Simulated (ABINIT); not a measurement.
Computed results, one entry a study.

SnSe (Pnma): zone-centre phonons. It takes space group Pnma (No. 62, orthorhombic). The conventional cell has a = 11.344 Å, b = 4.103 Å, c = 4.352 Å, α = 90.00°, β = 90.00°, γ = 90.00°. Sn has 6 Se at 2.73 to 3.39 Å nearest. Se has 6 Sn at 2.73 to 3.39 Å nearest. Farther neighbours and most contacts between anions are not listed. The calculation used DFT LDA, scalar-relativistic, plane waves, HGH norm-conserving pseudopotentials in ABINIT 10.8.3, with cutoff 20 Ha, 2×6×6 k-mesh, nonlocal form spherical harmonics, fixed occupations, q point (0, 0, 0), field response on, tolvrs 1.00e-10 in one of its runs. The space group after relaxation is Pnma and the volume per atom is 25.3 Å³. The highest optical zone-centre mode (no LO-TO term) is 180.7 cm⁻¹ and the lowest optical zone-centre mode is 32.0 cm⁻¹. The highest mode moved by the LO-TO term (probably not converged in the k mesh) is 186.3 cm⁻¹ and the mean high-frequency dielectric constant (probably not converged in the k mesh) is 21.0. The largest Born charge in size (third of the trace) (probably not converged in the k mesh) is 4.14 e. The mean static dielectric constant (probably not converged in the k mesh) is 48.7 and the imaginary optical modes at the zone centre (no q mesh in this session) are none. At the LDA level the optical modes of SnSe (Pnma) at the zone centre (no LO-TO term) run from 32 to 181 cm⁻¹. The base run prints -0.96 GPa, mostly the error of a finite basis; the relaxation, with a smoothed and higher cutoff, had brought the cell to rest. The database entry behind the starting cell differs from later determinations by our own check (an axis about 0.9 % long against later determinations). The program's warnings: Pseudopotential file pspxc: 1, not equal TO input ixc: 7 
. The field response is not converged in its k mesh. ε∞, the Born charges and what follows from them are probably not converged in the k mesh. These are harmonic frequencies at zero temperature: anharmonic shifts and linewidths and thermal expansion are left out. The HGH files keep few electrons and have no core correction, which is cheap but rough for Sn.

```
Sn Se
1.0
    11.34352    0.00000    0.00000
     0.00000    4.10336    0.00000
     0.00000    0.00000    4.35236
Sn Se
4 4
Direct
  0.11809 0.25000 0.09946
  0.88191 0.75000 0.90054
  0.38191 0.75000 0.59946
  0.61809 0.25000 0.40054
  0.85672 0.25000 0.47918
  0.14328 0.75000 0.52082
  0.64328 0.75000 0.97918
  0.35672 0.25000 0.02082
```

Measured cost of this study's runs, whether or not they are used above (ABINIT, LDA, SnSe, 8 atoms), on shared hosts:

| run | k-mesh | cutoff | hardware | wall time |
| --- | --- | --- | --- | --- |
| single point | 2×4×4 | 20 Ha | 16 MPI ranks of Arm Neoverse V1 | 13 s |
| relax cell and atoms | 2×6×6 | 26 Ha | 16 MPI ranks of Arm Neoverse V1 | 16 min |
| single point | 2×6×6 | 20 Ha | 16 MPI ranks of Arm Neoverse V1 | 7.8 s |
| non-self-consistent bands | 2×6×6 | 20 Ha | 16 MPI ranks of Arm Neoverse V1 | 10 s |
| zone-centre linear response | 2×6×6 | 20 Ha | 16 MPI ranks of Arm Neoverse V1 | 3.1 min |
| zone-centre analysis | 2×6×6 | 20 Ha | 1 thread of Arm Neoverse V1 | 0.52 s |

Each time is that of one step. Some steps read the files of earlier runs, which need not all be listed here.

[Host names and launcher messages were left out of these logs when they were recorded.]

[Logs are printed without paths, hosts, clocks, repeated set-up lines and the standing remarks that a program may print on its own settings, such as how far it seeks lower states.]

[Hosts, paths, dates, database ids (printed as entryN), source tags and the programs' standing remarks are cut or masked in the printed files.]
